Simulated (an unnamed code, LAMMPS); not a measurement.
**Glassy 72SiO2-20Al2O3-4ZnO-4BaO (mol %) (83 atoms): geometry optimisation**

Aim: bring glassy 72SiO2-20Al2O3-4ZnO-4BaO (mol %) (83 atoms) to a nearby minimum of the energy and see what moves.

Program: the unnamed code. Level of theory: Kohn-Sham DFT, PBE, PAW (set soft_2), plane waves. Results are calculated unless marked as measured.

Report form: the programs' logs are mostly left out.

**1. Starting point**

The cell holds 83 atoms: 18 Si, 10 Al, 1 Zn, 1 Ba and 53 O. Its edges and angles: a = 10.152 Å, b = 10.152 Å, c = 10.152 Å, α = 90.0°, β = 90.0°, γ = 90.0°. 83 atoms (18 Si, 10 Al, 1 Zn, 1 Ba, 53 O) placed at random at 2.62 g/cm³, melted at 4000 K for 10 ps at fixed volume with the Morse and Coulomb pair potential with partial charges (Pedone, Malavasi, Menziani, Cormack and Segre, J. Phys. Chem. B 110, 11780 (2006)). Quenched from 4000 K to 300 K at 20 K/ps and fixed volume, held 10 ps at zero pressure, then minimised at fixed cell.

What the set-up can't give: The quench rate of 20 K/ps is orders of magnitude faster than experiment, which tends to freeze in extra defects. The starting topology of bonds comes from the classical model. Sampling is at Γ alone, for a cell whose shortest periodic width is 10 Å. Spin–orbit coupling is left out, which matters for the levels of the heavy elements.

**2. The classical run that made the cell**

A classical potential makes the cell.

This step: classical MD, Morse and Coulomb pair potential with partial charges (Pedone, Malavasi, Menziani, Cormack and Segre, J. Phys. Chem. B 110, 11780 (2006)) (LAMMPS 22 Jul 2025 - Update 4).

File in.lmp:

```
# melt-quench of Si18Al10Zn1Ba1O53
units metal
atom_style charge
boundary p p p
region box block 0 10.4924 0 10.4924 0 10.4924
create_box 5 box
mass 1 28.0850   # Si
mass 2 26.9815   # Al
mass 3 65.3800   # Zn
mass 4 137.3270   # Ba
mass 5 15.9990   # O
create_atoms 1 random 18 883359 NULL overlap 1.5 maxtry 2000
create_atoms 2 random 10 883366 NULL overlap 1.5 maxtry 2000
create_atoms 3 random 1 883373 NULL overlap 1.5 maxtry 2000
create_atoms 4 random 1 883380 NULL overlap 1.5 maxtry 2000
create_atoms 5 random 53 883387 NULL overlap 1.5 maxtry 2000
pair_style hybrid/overlay pedone 5.5 coul/long 8.0
pair_coeff * * coul/long
pair_coeff 1 5 pedone 0.340554 2.006700 2.100000 1   # Si-O
pair_coeff 2 5 pedone 0.361581 1.900442 2.164818 0.9   # Al-O
pair_coeff 3 5 pedone 0.001221 3.150679 2.851850 1   # Zn-O
pair_coeff 4 5 pedone 0.065011 1.547596 3.393410 5   # Ba-O
pair_coeff 5 5 pedone 0.042395 1.379316 3.618701 22   # O-O
set type 1 charge 2.4
set type 2 charge 1.8
set type 3 charge 1.2
set type 4 charge 1.2
set type 5 charge -1.2
kspace_style pppm 1.0e-4
neigh_modify delay 0 every 1 check yes
thermo_style custom step time temp pe press density
thermo_modify norm yes
timestep 0.002
thermo 100
# [... 18 lines left out ...]
thermo 1666
fix md all npt temp 300 300 0.2 iso 0 0 2
run 5000 post no
unfix md
thermo 100
min_style cg
minimize 0 1e-3 2000 20000
write_dump all custom glass.dump id type xs ys zs modify sort id
```

Started as:

```
$ lmp -in in.lmp -log none -nocite
```

**3. Single point at the start**

A single point comes first, to see the forces before anything moves.

File input.yaml:

```yaml
crystal:
  lattice:
    - [10.15195, 0.0, 0.0]
    - [0.0, 10.15195, 0.0]
    - [0.0, 0.0, 10.15195]
  atoms:
    - { symbol: Si, position: [0.68409, 0.46466, 0.41576] }
    - { symbol: Si, position: [0.12545, 0.24861, 0.51978] }
    - { symbol: Si, position: [0.61969, 0.74834, 0.30563] }
    - { symbol: Si, position: [0.79453, 0.99561, 0.40516] }
    - { symbol: Si, position: [0.32702, 0.11616, 0.20975] }
    - { symbol: Si, position: [0.29867, 0.34524, 0.89161] }
    - { symbol: Si, position: [0.57031, 0.33381, 0.76888] }
    - { symbol: Si, position: [0.58814, 0.10148, 0.57197] }
[... 71 atom lines left out ...]
    - { symbol: O, position: [0.53072, 0.44129, 0.44776] }
    - { symbol: O, position: [0.81076, 0.57234, 0.78217] }
    - { symbol: O, position: [0.63843, 0.76052, 0.86583] }
    - { symbol: O, position: [0.31737, 0.86082, 0.55427] }
kpoints:
  mp_grid: { grid: [1, 1, 1] }
hamiltonian:
  xc: pbe
scf:
  occupations: { method: fixed }
output:
  forces: true
  stress: true
  populations: true
  dos:
    method: { smearing: { sigma: 0.1 } }
    de: 0.1
    projected: { site_lists: { Al: [Al], Ba: [Ba], O: [O], Si: [Si], Zn: [Zn] } }
  eigenvalues: true
```

Started as:

```
$ dft run input.yaml --threads 4 --pin off --max-ram 8192MiB --backend cpu --events-out ev --progress --plain --runs-dir out
```

Run time: 28 s. Hardware: 4 threads of Arm Neoverse N1, shared host; peak memory 1.3 GiB.

Read from the output:

```yaml
free_energy: -56252.5561 eV
free_energy_per_atom: -677.7416 eV/atom
scf_cycles: 9
pressure: 9.295 GPa
r_m_s_force_component: 0.7663 eV/Å
longest_force: 2.731 eV/Å
fermi_energy: 4.018 eV
spacing_of_highest_filled_and_lowest_empty_level: 3.978 eV
spilling_of_the_projection: 0.0118
```

The r.m.s. force component of 0.77 eV/Å and the pressure of 9.3 GPa set the starting point.

Neighbours are counted within 2.08 Å (O-Si), 2.19 Å (O-Al), 3.38 Å (O-Ba), 2.27 Å (O-Zn).

Length of the force by element and coordination:

```csv
element,coordination,atoms,mean length of the force (eV/Å),spread,least,most
Al,all,10,0.672,0.268,0.318,1.14
Ba,all,1,0.416,0,0.416,0.416
O,all,53,1.22,0.468,0.475,2.73
O,2,35,1.20,0.408,0.475,1.87
O,3,18,1.24,0.566,0.567,2.73
Si,all,18,1.63,0.414,0.812,2.35
Zn,all,1,0.253,0,0.253,0.253
```

**4. Relaxation**

The atoms are relaxed in the fixed cell, aiming at the force tolerance of the input.

input.yaml, the sections that differ from step 3:

```yaml
output:
  forces: true
relax:
  f_tol: 0.05
  max_steps: 200
# crystal, kpoints, hamiltonian, scf: as in step 3
```

It took 3.6 min on 4 threads; peak memory 1.2 GiB; 13 min of CPU time.

Step by step:

```csv
step,energy less that of the first step (eV),largest force component (eV/Å)
1,0.0000,2.3415
2,-1.3880,1.6291
3,-2.8718,0.7619
4,-3.1298,0.5095
5,-3.2149,0.5248
6,-3.2991,0.2339
7,-3.3308,0.2062
8,-3.3601,0.1799
9,-3.3858,0.1889
10,-3.4795,0.1851
11,-3.4763,0.5864
12,-3.5268,0.0915
13,-3.5466,0.0942
14,-3.5488,0.1065
15,-3.5514,0.0697
16,-3.5530,0.0591
17,-3.5539,0.0545
18,-3.5557,0.0275
```

Relaxation step 11 was tried and not accepted.

The atoms that moved most (Å):

```csv
atom,dx,dy,dz,length
O52,-0.406,0.485,0.191,0.661
O62,-0.028,-0.471,0.068,0.476
O63,-0.275,-0.056,-0.325,0.429
O55,-0.262,-0.083,0.325,0.426
O38,0.105,0.397,0.035,0.412
Al27,0.026,-0.136,-0.376,0.401
O65,0.300,0.113,-0.212,0.384
O31,0.289,0.144,-0.072,0.331
```

The relaxation changed the energy by -42.8 meV/atom, and atoms moved by 0.22 Å r.m.s., 0.66 Å at most.

**5. Distances and neighbours after relaxation**

Bonds before and after, by the cutoffs listed below:

```csv
pair,bonds before,bonds after,mean before (Å),mean after (Å),spread before (Å),spread after (Å)
O-Si,72,72,1.610,1.635,0.043,0.038
O-Al,40,42,1.756,1.793,0.065,0.088
O-Zn,4,4,2.029,2.047,0.065,0.085
```

Density 2.90 g/cm³, 12.61 Å³ an atom.

g(r), total and by pair (bins of 0.2 Å):

```csv
r (Å),total,O-O,O-Si,O-Al,O-Ba,O-Zn,Si-Si
1.50,0.64,0.00,2.29,0.00,0.00,0.00,0.00
1.70,3.71,0.00,9.48,6.96,0.00,0.00,0.00
1.90,0.52,0.00,0.00,2.96,0.00,4.13,0.00
2.10,0.11,0.00,0.00,0.37,0.00,3.48,0.00
2.30,0.04,0.05,0.00,0.00,0.00,1.39,0.00
2.50,0.43,1.00,0.00,0.13,0.00,0.00,0.00
2.70,1.98,4.58,0.06,0.21,1.02,1.02,0.33
2.90,0.97,1.46,0.11,0.09,3.80,0.00,3.04
3.10,1.07,0.97,0.41,0.57,1.64,0.81,2.42
3.30,0.93,0.87,1.03,0.43,0.76,0.00,0.74
3.50,0.91,0.68,1.49,1.09,0.65,0.00,0.00
3.70,1.02,0.56,1.47,1.94,0.60,1.15,0.18
3.90,1.00,0.52,1.56,1.50,0.51,3.08,0.16
4.10,1.16,0.63,1.89,1.40,0.00,1.82,1.70
4.30,1.14,0.74,1.25,1.91,0.00,1.24,1.52
4.50,1.10,1.10,0.80,1.28,2.72,1.93,1.13
4.70,0.86,1.18,0.75,0.46,1.05,0.36,0.93
4.90,0.91,1.27,0.54,0.63,0.99,0.00,1.16
```

Bonds by pair of elements; cutoffs follow the first minimum of g(r), held within bounds set by covalent radii, and pairs that aren't listed don't count as bonded:

```csv
pair A-B,cutoff (Å),bonds,mean length (Å),spread (Å),shortest (Å),B about A,A about B
O-Si,2.12,72,1.64,0.038,1.58,1.36,4
O-Al,2.27,42,1.79,0.088,1.68,0.792,4.2
O-Ba,3.29,8,2.97,0.153,2.77,0.151,8
O-Zn,2.27,4,2.05,0.085,1.94,0.075,4
```

The cutoff for O-Ba falls short of the minimum of g(r), so counts run low and odd coordinations can be artefacts.

How many atoms have how many bonded neighbours:

```csv
element,mean,2,3,4,5,8
Al,4.2,0,0,8,2,0
Ba,8,0,0,0,0,1
O,2.38,33,20,0,0,0
Si,4,0,0,18,0,0
Zn,4,0,0,1,0,0
```

Bond angles, per cent of each kind in bins of 5°:

```csv
angle (°),O-Si-O,O-Al-O,Al-O-Si,O-Ba-O,Si-O-Si
45–50,0.0,0.0,0.0,7.1,0.0
50–55,0.0,0.0,0.0,10.7,0.0
55–60,0.0,0.0,0.0,0.0,0.0
60–65,0.0,0.0,0.0,3.6,0.0
65–70,0.0,0.0,0.0,10.7,0.0
70–75,0.0,1.5,0.0,7.1,0.0
75–80,0.0,0.0,0.0,3.6,0.0
80–85,0.0,1.5,0.0,0.0,0.0
85–90,0.0,8.8,0.0,0.0,0.0
90–95,0.0,7.3,0.0,3.6,0.0
95–100,3.7,13.2,0.0,10.7,0.0
100–105,13.0,16.2,0.0,7.1,0.0
105–110,42.6,11.8,0.0,0.0,0.0
110–115,29.6,10.3,2.9,7.1,4.3
115–120,7.4,8.8,17.1,0.0,13.0
120–125,3.7,10.3,20.0,3.6,13.0
125–130,0.0,1.5,0.0,3.6,17.4
130–135,0.0,1.5,14.3,0.0,8.7
135–140,0.0,2.9,11.4,3.6,4.3
140–145,0.0,0.0,11.4,7.1,8.7
145–150,0.0,2.9,8.6,7.1,13.0
150–155,0.0,0.0,0.0,3.6,4.3
155–160,0.0,0.0,11.4,0.0,4.3
160–165,0.0,0.0,0.0,0.0,0.0
165–170,0.0,0.0,2.9,0.0,8.7
170–175,0.0,1.5,0.0,0.0,0.0
```

Bond angles (no mean is given where the spread exceeds 20°):

```csv
angle,count,mean (°),spread (°)
O-Si-O,108,109,5.1
O-Al-O,68,108,16.7
Al-O-Si,35,134,14.6
O-Ba-O,28,-,-
Si-O-Si,23,136,16.1
```

Oxygen atoms by the number of network formers (Si, P, Ge, B, Al, As, Ga) bound to them:

```csv
network formers bound to O,O atoms,per cent
0,0,0
1,0,0
2,45,84.9
3,8,15.1
```

Network units: each former by its oxygen neighbours and how many of them bridge to another former:

```csv
former,O neighbours,bridging O,atoms
Si,4,4,18
Al,4,4,8
Al,5,5,2
```

Bond length by coordination (bonds to H left out):

```csv
element,coordination,atoms,mean bond length (Å)
Al,4,8,1.77
Al,5,2,1.87
O,2,33,1.65
O,3,20,1.93
```

Rings of the network by King's shortest-path rule, up to 12 atoms, one path for each pair of neighbours; H, halogens, alkali and alkaline-earth atoms are left out, and the last column divides by all other atoms, bonded or not:

```csv
ring size (atoms),rings,per network atom
4,3,0.037
6,4,0.049
8,21,0.256
10,20,0.244
12,23,0.28
```

The O-Si-O angle averages 109° with a spread of 5°. Counting bonds to Si and Al alone, not to Zn, 85 % of the oxygens join two of these atoms and 0 % one; 15 % join three. The commonest Si unit has 4 oxygens, 4 of them shared with other formers (18 of 18 atoms). Rings of 12 atoms are the most common (32 % of those counted); sizes run from 4 to 12, where the search stops.

**6. Single point at the relaxed geometry**

One more single point at the end of the walk gives the fuller output and checks the residual forces.

File input.yaml:

```yaml
crystal:
  lattice:
    - [10.15195, 0.0, 0.0]
    - [0.0, 10.15195, 0.0]
    - [0.0, 0.0, 10.15195]
  atoms:
    - { symbol: Si, position: [0.66908, 0.48082, 0.41981] }
    - { symbol: Si, position: [0.1314, 0.24893, 0.51957] }
    - { symbol: Si, position: [0.61169, 0.74873, 0.30146] }
    - { symbol: Si, position: [0.78431, 0.98133, 0.41563] }
    - { symbol: Si, position: [0.34951, 0.12314, 0.21822] }
    - { symbol: Si, position: [0.28962, 0.34583, 0.88888] }
    - { symbol: Si, position: [0.55714, 0.3364, 0.77328] }
    - { symbol: Si, position: [0.59143, 0.10665, 0.57849] }
[... 71 atom lines left out ...]
    - { symbol: O, position: [0.51807, 0.45387, 0.45233] }
    - { symbol: O, position: [0.81192, 0.57179, 0.77177] }
    - { symbol: O, position: [0.63468, 0.74609, 0.84832] }
    - { symbol: O, position: [0.319, 0.86923, 0.55147] }
kpoints:
  mp_grid: { grid: [1, 1, 1] }
hamiltonian:
  xc: pbe
scf:
  occupations: { method: fixed }
output:
  forces: true
  stress: true
  populations: true
  dos:
    method: { smearing: { sigma: 0.08 } }
    de: 0.1
    projected: { site_lists: { Al: [Al], Ba: [Ba], O: [O], Si: [Si], Zn: [Zn] } }
  eigenvalues: true
  write_density: true
  write_potential: true
  volumetric_format: npy
  elf: true
```

It took 27 s on 4 threads; peak memory 1.3 GiB.

Numbers from this run:

```yaml
free_energy: -56256.1118 eV
free_energy_per_atom: -677.7845 eV/atom
scf_cycles: 9
pressure: 3.492 GPa
r_m_s_force_component: 0.0097 eV/Å
longest_force: 0.03049 eV/Å
fermi_energy: 3.72 eV
spacing_of_highest_filled_and_lowest_empty_level: 4.259 eV
spilling_of_the_projection: 0.01187
```

Löwdin charges by element (they lack the spilled electrons, 0.063 e an atom on average):

```csv
element,coordination,atoms,mean charge (e),spread,least,most
Al,all,10,1.36,0.029,1.30,1.39
Ba,all,1,1.91,0,1.91,1.91
O,all,53,-0.814,0.0412,-0.958,-0.738
Si,all,18,1.74,0.0231,1.70,1.79
Zn,all,1,1.54,0,1.54,1.54
```

States in the cell by windows of 1 eV, zero at the Fermi level; the larger projections on atomic orbitals stand beside the total:

```csv
from (eV),to (eV),total,O p,Si p
-14,-12,0.0,0.0,0.0
-12,-11,6.0,0.2,0.0
-11,-10,0.0,0.0,0.0
-10,-9,1.9,1.3,0.1
-9,-8,9.2,6.1,0.4
-8,-7,14.8,10.2,1.0
-7,-6,19.2,14.0,2.1
-6,-5,34.3,24.5,4.1
-5,-4,39.2,27.0,3.2
-4,-3,44.7,37.0,2.4
-3,-2,54.4,49.1,1.5
-2,-1,57.9,54.3,1.0
-1,0,49.9,47.6,0.5
0,1,2.5,2.3,0.0
1,4,0.0,0.0,0.0
4,5,2.0,0.1,0.0
```

The curve was stored every 0.10 eV, coarse against its broadening of 0.08 eV, so these counts are rough.

With fixed occupations the program's Fermi level is the highest filled level; weight inside the gap is the broadening of levels at its edges.

Between -26 and -14 eV lie 106 more states.

The levels nearest the highest filled one (over half full), pooled over k-points and spins:

```csv
level less the highest filled one (eV),occupation
-0.338,2
-0.278,2
-0.173,2
-0.0923,2
-0.0249,2
0,2
4.26,0
5.36,0
5.85,0
5.90,0
6.09,0
6.32,0
```

[end of part 1 of 2]

[Logs are printed without paths, hosts, clocks, repeated set-up lines and the standing remarks that a program may print on its own settings, such as how far it seeks lower states.]

[Hosts, paths, dates, database ids (printed as entryN), source tags and the programs' standing remarks are cut or masked in the printed files.]
